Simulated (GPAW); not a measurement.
A computed O K-edge spectrum of one site in a crystal of Fe, H and O, with its zero at a photon energy of about 525.8 eV (LDA puts this hole about 4 eV below PBE, itself good to a few eV). Method: GPAW, LDA + U, full core hole (charged cell) in a small cell, dipole transitions, broadening that rises with energy.

Energy from the lowest empty level; intensity scaled to a mean of 1 over the first 20 eV:

| E (eV) | intensity |
| --- | --- |
| -2.0 | 0.00 |
| -1.5 | 0.00 |
| -1.0 | 0.00 |
| -0.5 | 0.04 |
| 0.0 | 0.24 |
| 0.5 | 0.47 |
| 1.0 | 0.64 |
| 1.5 | 0.73 |
| 2.0 | 0.34 |
| 2.5 | 0.11 |
| 3.0 | 0.05 |
| 3.5 | 0.11 |
| 4.0 | 0.27 |
| 4.5 | 0.38 |
| 5.0 | 0.49 |
| 5.5 | 0.96 |
| 6.0 | 1.73 |
| 6.5 | 2.10 |
| 7.0 | 2.17 |
| 7.5 | 2.37 |
| 8.0 | 2.61 |
| 8.5 | 2.75 |
| 9.0 | 2.80 |
| 9.5 | 2.71 |
| 10.0 | 2.35 |
| 10.5 | 1.86 |
| 11.0 | 1.46 |
| 11.5 | 1.20 |
| 12.0 | 1.00 |
| 12.5 | 0.83 |
| 13.0 | 0.70 |
| 13.5 | 0.62 |
| 14.0 | 0.57 |
| 14.5 | 0.54 |
| 15.0 | 0.53 |
| 15.5 | 0.51 |
| 16.0 | 0.50 |
| 16.5 | 0.48 |
| 17.0 | 0.45 |
| 17.5 | 0.42 |
| 18.0 | 0.41 |
| 18.5 | 0.40 |
| 19.0 | 0.41 |
| 19.5 | 0.44 |
| 20.0 | 0.47 |
| 20.5 | 0.51 |
| 21.0 | 0.55 |
| 21.5 | 0.57 |
| 22.0 | 0.59 |
| 22.5 | 0.61 |
| 23.0 | 0.61 |
| 23.5 | 0.62 |
| 24.0 | 0.62 |
| 24.5 | 0.62 |
| 25.0 | 0.62 |
| 25.5 | 0.61 |
| 26.0 | 0.61 |
| 26.5 | 0.61 |
| 27.0 | 0.63 |
| 27.5 | 0.67 |
| 28.0 | 0.73 |
| 28.5 | 0.81 |
| 29.0 | 0.89 |
| 29.5 | 0.99 |
| 30.0 | 1.07 |
| 30.5 | 1.15 |
| 31.0 | 1.19 |
| 31.5 | 1.21 |
| 32.0 | 1.21 |

Question: What surroundings does the absorber have?

A K edge sees empty p states; the first features are O p mixed into the empty d states of the Fe neighbours, and the broad ones above probably into the cations' higher empty bands. It is atom 3 of FeHO2 (P2_1), with 1 H at 1.00 Å, 1 H at 1.62 Å and 2 Fe at 2.01 Å (distorted tetrahedral, site symmetry 1). Its main maxima below 24 eV lie at 1.3 eV (0.76) and 9.1 eV (2.80). A near-edge spectrum doesn't fix the structure by itself; it is matched against candidates. The hole lies in one spin channel, while the script sums the empty states of both and takes the lower zero; where the two channels are split, this blurs and shifts the curve. The crystal has 2 inequivalent O sites and not all are shown here, while a measurement adds them all. The spins start antiferromagnetically in a simple order, which needn't be the measured one; gap and edge can depend on it. The holes are only 5.0 Å apart, so the shape is probably not converged with cell size; no larger cell was run here. The mesh is coarse (0.44 Å⁻¹ between points), so small maxima may be mesh ripples. The structure is a computed Materials Project entry and may be a hypothetical form.

What the underlying runs cost (GPAW, LDA+U, spin-polarised, FeHO2, cutoff 500 eV), all on 4 MPI ranks of Intel Xeon Platinum 8375C at 2.90GHz (Ice Lake), shared host:

| run | atoms | k-mesh | spectrum's k-mesh | empty bands | core hole | wall time |
| --- | --- | --- | --- | --- | --- | --- |
| SCF | 8 | 6×4×3 | – | – | – | 34 s |
| core-level spectrum | 16 | 3×3×2 | 3×3×3 | 111 | FCH | 2.2 min |

[Hosts, paths, dates, database ids (printed as entryN), source tags and the programs' standing remarks are cut or masked in the printed files.]

[Lists of maxima count a maximum above −3 eV only where it reaches 4 % of the highest in the window and stands out from its surroundings by 2 % of it (1.5 % where it reaches 55 %); shoulders and weaker maxima are passed over, and of the rest the first, up to two pre-edge ones and the few strongest are named.]
